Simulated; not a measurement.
# H_i (bond centre, by S) in MgSc2S4 (Fd-3m): charge-transition levels and formation energies

Wanted: the transition levels of a hydrogen interstitial in MgSc2S4 (Fd-3m), from a cell of 56 host atoms with 1 H put in.

Program: an electronic-structure code. Level of theory: place-levels on PBEsol runs: charge-transition levels and formation energies with image-charge correction and potential alignment at the atomic sites. Results are calculated unless marked as measured.

**1. Starting point**

The cell holds 57 atoms: 8 Mg, 16 Sc, 32 S and 1 H. Cell: a = 10.581 Å, b = 10.581 Å, c = 10.581 Å, α = 90.0°, β = 90.0°, γ = 90.0°. It derives from MgSc2S4 (space group Fd-3m). Nearest the centre at fractional (0.316, 0.684, 0.684): H57 at 0.00 Å, Mg6 at 1.22 Å, S26 at 1.22 Å, S42 at 3.07 Å, S38 at 3.07 Å, S54 at 3.07 Å, Sc12 at 3.38 Å, Sc13 at 3.38 Å.

The host's dielectric constants go in as inputs: 6.61 for the electrons alone, 15.67 with the ions, computed on the host (DFPT, PBEsol).

The cell's shortest repeat is 10.6 Å.

**2. Charge states**

A transition level is the Fermi level at which two charge states cost the same, so each charge needs its own total energy, at its own relaxed structure.

Random displacements of about 0.05 Å break the site symmetry at the start, so that the relaxation can reach a distorted minimum if there is one. Forces are taken at one point at (¼, ¼, ¼). The cell holds 1 electron more than the neutral one, with a uniform background that keeps it neutral on the whole.

The sampling was tested on the host first: at the k-points planned (1x1x1 shifted 0.25 0.25 0.25) its energy lies 0.000 eV an atom from the dense-mesh value, under the bound of 0.02 eV set for this test; that bounds the host's error, not the defect's.

One of the inputs; charge, spin and start change from state to state.

Contents of qm1.relax/input.yaml:

```yaml
crystal:
  lattice:
    - [10.58071308, 0.0, 0.0]
    - [0.0, 10.58071308, 0.0]
    - [0.0, 0.0, 10.58071308]
  atoms:
    - { symbol: Mg, position: [0.0, 0.0, 0.0] }
    - { symbol: Mg, position: [0.0, 0.5, 0.5] }
    - { symbol: Mg, position: [0.5, 0.0, 0.5] }
    - { symbol: Mg, position: [0.5, 0.5, 0.0] }
    - { symbol: Mg, position: [0.25, 0.25, 0.25] }
    - { symbol: Mg, position: [0.25, 0.75, 0.75] }
    - { symbol: Mg, position: [0.75, 0.25, 0.75] }
    - { symbol: Mg, position: [0.75, 0.75, 0.25] }
    - { symbol: Sc, position: [0.125, 0.125, 0.625] }
    - { symbol: Sc, position: [0.125, 0.625, 0.125] }
    - { symbol: Sc, position: [0.625, 0.125, 0.125] }
    - { symbol: Sc, position: [0.625, 0.625, 0.625] }
    - { symbol: Sc, position: [0.375, 0.375, 0.625] }
    - { symbol: Sc, position: [0.375, 0.875, 0.125] }
    - { symbol: Sc, position: [0.875, 0.375, 0.125] }
    - { symbol: Sc, position: [0.875, 0.875, 0.625] }
    - { symbol: Sc, position: [0.375, 0.125, 0.875] }
    - { symbol: Sc, position: [0.375, 0.625, 0.375] }
    - { symbol: Sc, position: [0.875, 0.125, 0.375] }
    - { symbol: Sc, position: [0.875, 0.625, 0.875] }
    - { symbol: Sc, position: [0.125, 0.375, 0.875] }
    - { symbol: Sc, position: [0.125, 0.875, 0.375] }
    - { symbol: Sc, position: [0.625, 0.375, 0.375] }
    - { symbol: Sc, position: [0.625, 0.875, 0.875] }
    - { symbol: S, position: [0.38308278, 0.11691722, 0.11691722] }
    - { symbol: S, position: [0.38308278, 0.61691722, 0.61691722] }
    - { symbol: S, position: [0.88308278, 0.11691722, 0.61691722] }
    - { symbol: S, position: [0.88308278, 0.61691722, 0.11691722] }
    - { symbol: S, position: [0.36691722, 0.36691722, 0.86691722] }
    - { symbol: S, position: [0.36691722, 0.86691722, 0.36691722] }
    - { symbol: S, position: [0.86691722, 0.36691722, 0.36691722] }
    - { symbol: S, position: [0.86691722, 0.86691722, 0.86691722] }
    - { symbol: S, position: [0.36691722, 0.13308278, 0.63308278] }
    - { symbol: S, position: [0.36691722, 0.63308278, 0.13308278] }
    - { symbol: S, position: [0.86691722, 0.13308278, 0.13308278] }
    - { symbol: S, position: [0.86691722, 0.63308278, 0.63308278] }
    - { symbol: S, position: [0.11691722, 0.11691722, 0.38308278] }
    - { symbol: S, position: [0.11691722, 0.61691722, 0.88308278] }
    - { symbol: S, position: [0.61691722, 0.11691722, 0.88308278] }
    - { symbol: S, position: [0.61691722, 0.61691722, 0.38308278] }
    - { symbol: S, position: [0.38308278, 0.38308278, 0.38308278] }
    - { symbol: S, position: [0.38308278, 0.88308278, 0.88308278] }
    - { symbol: S, position: [0.88308278, 0.38308278, 0.88308278] }
    - { symbol: S, position: [0.88308278, 0.88308278, 0.38308278] }
    - { symbol: S, position: [0.13308278, 0.36691722, 0.63308278] }
    - { symbol: S, position: [0.13308278, 0.86691722, 0.13308278] }
    - { symbol: S, position: [0.63308278, 0.36691722, 0.13308278] }
    - { symbol: S, position: [0.63308278, 0.86691722, 0.63308278] }
    - { symbol: S, position: [0.13308278, 0.13308278, 0.86691722] }
    - { symbol: S, position: [0.13308278, 0.63308278, 0.36691722] }
    - { symbol: S, position: [0.63308278, 0.13308278, 0.36691722] }
    - { symbol: S, position: [0.63308278, 0.63308278, 0.86691722] }
    - { symbol: S, position: [0.11691722, 0.38308278, 0.11691722] }
    - { symbol: S, position: [0.11691722, 0.88308278, 0.61691722] }
    - { symbol: S, position: [0.61691722, 0.38308278, 0.61691722] }
    - { symbol: S, position: [0.61691722, 0.88308278, 0.11691722] }
  supercell: [1, 1, 1]
  defects:
    - { interstitial: { symbol: H, position: [0.316325, 0.683675, 0.683675] } }
total_charge: -1
basis:
  ecutwfc: 420
  xc_grid: 2
hamiltonian:
  xc: pbesol
kpoints:
  mp_grid: { grid: [1, 1, 1], shift: [0.25, 0.25, 0.25] }
scf:
  occupations: { method: fixed }
  max_iter: 60
output:
  forces: true
  charged_corrections: { epsilon: 6.61, static_epsilon: 15.67 }
relax:
  f_tol: 0.02
  max_steps: 80
  random_displacement: { amplitude: 0.05, seed: 3899 }
checkpoint:
  write: "../qm1.relax.run"
  compress: false
  write_wavefunctions: true
  write_every: 100000
```

Started as:

```sh
> dft run input.yaml --threads 4 --pin off --max-ram 7536MiB --backend cpu --events-out ev --progress --plain --runs-dir out
```

Defect states can disperse in a cell of this size, so the energy is taken again at a 2×2×2 shifted mesh, on the relaxed structure.

The run of this state that the levels use, under PBEsol:

Contents of qm1.point/input.yaml:

```yaml
crystal:
  checkpoint: "../qm1.relax.run"
  host: checkpoint
total_charge: -1
basis:
  ecutwfc: 420
  xc_grid: 2
hamiltonian:
  xc: pbesol
kpoints:
  mp_grid: { grid: [2, 2, 2], shift: [0.5, 0.5, 0.5] }
scf:
  occupations: { method: fermi_dirac, width: 0.01 }
  max_iter: 60
output:
  forces: true
  eigenvalues: true
  charged_corrections:
    epsilon: 6.61
    static_epsilon: 15.67
    defect_position: [0.316325, 0.683675, 0.683675]
  eigenstates: { localisation: true }
  populations: true
  band_densities: [{ bands: [v1, v1] }, { bands: [c1, c1] }]
  write_density: true
  write_potential: true
  volumetric_format: npy
  elf: true
checkpoint:
  read: "../qm1.relax.run"
  write: "../qm1.point.run"
  compress: false
  write_wavefunctions: false
  write_every: 100000
```

Relaxations under PBEsol at one point at (¼, ¼, ¼); times on 4 threads of Arm Neoverse V1, shared host:

| charge | moment (μB) | occupations | outcome | steps | largest displacement against the far atoms (Å) | time |
| --- | --- | --- | --- | --- | --- | --- |
| −1 | 0 | fixed | converged | 14 | 1.74 | 3 min |
| 0 | 1 | fixed | converged | 15 | 1.75 | 6.3 min |
| +1 | 0 | fixed | converged | 13 | 1.76 | 2.7 min |
| −1 | 2 | fixed | converged | 16 | 1.76 | 9.6 min |

Single points under PBEsol at a 2×2×2 shifted mesh; times on 4 threads of Arm Neoverse V1, shared host:

| charge | moment (μB) | occupations | outcome | time |
| --- | --- | --- | --- | --- |
| −1 | 0 | fermi-dirac | converged | 1.7 min |
| 0 | 1 | fermi-dirac | converged | 3.3 min |
| +1 | 0 | fermi-dirac | converged | 1.7 min |
| −1 | 2 | fermi-dirac | converged | 3.7 min |

Distances (Å) from H57 to the nearest atoms after relaxation with PBEsol:

```
charge  moment (μB)      1.       2.       3.      4.      5.       6.
    −1            0  S 1.38  Mg 2.84   S 2.89  S 2.89  S 2.98  Sc 3.51
    −1            2  S 1.37  Mg 2.90   S 2.92  S 2.95  S 2.97  Sc 3.51
     0            1  S 1.37  Mg 2.89   S 2.94  S 2.94  S 2.95  Sc 3.52
    +1            0  S 1.36   S 2.87  Mg 2.93  S 3.02  S 3.02  Sc 3.44
```

**3. Levels against the band edges, PBEsol**

A charged cell interacts with its images and the background, and its potential has another zero than the host's. place-levels removes the first by a point-charge model, screened by the static dielectric constant since the ions have relaxed around the charge, and the second by comparing potentials at atoms far from the defect.

The host is a run of the defect-free crystal in the same cutoffs, grids and k-points, so that basis and sampling errors cancel in part in the differences. Its band edges come from a run of the primitive cell that searches the zone for them. Chemical potentials are energies per atom of H (H2 molecule), run with the same functional and cutoff.

Contents of levels.point.yaml:

```yaml
host:
  run: host.point.run
  levels_from: { run: edges.point.run }
states: [qm1.point.run, q0_M1.point.run, qp1.point.run, qm1_M2.point.run]
geometry_from:
  qm1.point.run: qm1.relax.run
  q0_M1.point.run: q0_M1.relax.run
  qp1.point.run: qp1.relax.run
  qm1_M2.point.run: qm1_M2.relax.run
  host.point.run: host.relax.run
chemical_potentials:
  H:
    energy: -15.609288
    dataset: "<sha256 of the dataset>"
epsilon: 6.61
static_epsilon: 15.67
vertical:
  - { from: qm1.point.run, to: qm1.point_neutral.run }
  - { from: qp1.point.run, to: qp1.point_neutral.run }
  - { from: qm1_M2.point.run, to: qm1_M2.point_neutral.run }
```

Started as:

```sh
> dft place-levels levels.point.yaml -- --threads 4 --pin off --max-ram 7536MiB
```

Numbers of over 12 decimals in the logs are rounded to 6 here.

The program printed:

```text
[... repeated set-up lines and file paths are left out, and long positions are rounded to six places ...]
(+1/0) 1.475 eV above the valence edge (+1.714 eV without the band-filling correction), in the conduction band; not on the lower envelope
(0/-1) 1.464 eV above the valence edge (+1.887 eV without the band-filling correction), 0.000 eV under the conduction edge; not on the lower envelope
(+1/-1) 1.469 eV above the valence edge (+1.801 eV without the band-filling correction), in the conduction band: charges between them are lowest nowhere
formation energy of charge +1: -0.297 eV with the Fermi level at the valence edge
formation energy of charge 0: +1.178 eV with the Fermi level at the valence edge
formation energy of charge -1: +2.641 eV with the Fermi level at the valence edge
vertical -1 to 0: no energy, since no alignment is typed
  the change from vertical[0].from (qm1.point.run) to vertical[0].to (qm1.point_neutral.run): by its potential at epsilon 6.61 it stands at 0.295 0.693 0.693, with an rms radius of about 6.7 Å (3.9 3.9 3.9 Å across the planes of the cell's vectors); [...]
vertical +1 to 0: no energy, since no alignment is typed
  the change from vertical[1].from (qp1.point.run) to vertical[1].to (qp1.point_neutral.run): by its potential at epsilon 6.61 it stands at 0.292 0.738 0.738, with an rms radius of about 6.6 Å (3.7 3.8 3.8 Å across the planes of the cell's vectors); [...]
vertical -1 to 0: no energy, since no alignment is typed
  the change from vertical[2].from (qm1_M2.point.run) to vertical[2].to (qm1_M2.point_neutral.run): by its potential at epsilon 6.61 it stands at 0.100 0.893 0.886, with an rms radius of about 6.9 Å (4.4 3.8 3.7 Å across the planes of the cell's vectors); [...]
  edges by pbesol of host.levels_from (edges.point.run), its mesh sampled to repeats of 37.41 Å (the valence edge +0.133 eV and the conduction edge -0.382 eV from those of the host's own run), gap 1.464 eV; the host is sampled to repeats of 29.93 Å
  the defect's cells are sampled to repeats of 29.93 Å, like sampling
  charge +1: -77518.9638 eV with its correction of +0.100 eV, at epsilon 15.67, aligned at sites: -0.0231 eV, mean over 24 atomic sites at or beyond 5.29 Å from the defect at [0.3163, 0.6837, 0.6837], with +0.011158 for the charge's moments and without [...]
  charge 0: +0.000 eV for its dipole among its images, +0.052 omitted
  charge -1: -77503.5090 eV with its correction of +0.026 eV, at epsilon 15.67, aligned at sites: +0.0972 eV, mean over 24 atomic sites at or beyond 5.29 Å from the defect at [0.3163, 0.6837, 0.6837], with +0.019751 for the charge's moments and without [...]
  charge -1: states[3] (qm1_M2.point.run) stands 0.098 eV higher, with a moment of 2.00 μB against 0.00
  states[3] (qm1_M2.point.run): levels filled in part (TS 0.009 eV): its energy is of no whole electron's
  of states[2] (qp1.point.run): it parts from the run at its places by a charge that spreads by about 3.8 Å along one vector (1.8 Å or more is wide), by its potential at epsilon 6.61, taken for that of held ions (one typed too small widens it), where the cell [...]
  of states[1] (q0_M1.point.run): a band-filling correction moves a carrier to the host's band edge, which changes its energy by -0.239 eV; [...]
  of states[0] (qm1.point.run): it parts from the run at its places by a charge that spreads by about 3.9 Å along one vector (1.8 Å or more is wide), by its potential at epsilon 6.61, taken for that of held ions (one typed too small widens it), where the cell [...]
  of states[3] (qm1_M2.point.run): it parts from the run at its places by a charge that spreads by about 4.4 Å along one vector (1.8 Å or more is wide), by its potential at epsilon 6.61, taken for that of held ions (one typed too small widens it), where the [...]
  of vertical[0].from (qm1.point.run): it parts from the run at its places by a charge that spreads by about 3.9 Å along one vector (1.8 Å or more is wide), by its potential at epsilon 6.61, taken for that of held ions (one typed too small widens it), where [...]
  of vertical[1].from (qp1.point.run): it parts from the run at its places by a charge that spreads by about 3.8 Å along one vector (1.8 Å or more is wide), by its potential at epsilon 6.61, taken for that of held ions (one typed too small widens it), where [...]
  vertical[2].from (qm1_M2.point.run): levels filled in part (TS 0.009 eV): its energy is of no whole electron's
  of vertical[2].from (qm1_M2.point.run): its moments are held at its close (magnetization.spin_locking), by a field of 0.056 eV a Bohr magneton, and its energy and levels are of the state that this holds: a run that lets them go can end lower; [...]
```

Wall time 0.48 s (4 threads of Arm Neoverse V1, shared host).

[end of part 1 of 2]

[Logs are printed without paths, hosts, clocks, repeated set-up lines and the standing remarks that a program may print on its own settings, such as how far it seeks lower states.]

[Hosts, paths, dates, database ids (printed as entryN), source tags and the programs' standing remarks are cut or masked in the printed files.]

[Where a table of states has a column of steps, it counts the stored structures, which are thinned; the runs took as many ionic steps or more.]

[A defect's name tells the site on which it was built; relaxed atoms can leave that site.]

[For some hosts the program warned that the k-mesh of the response run may be too coarse for force constants and the static dielectric constant; such warnings are not shown here.]
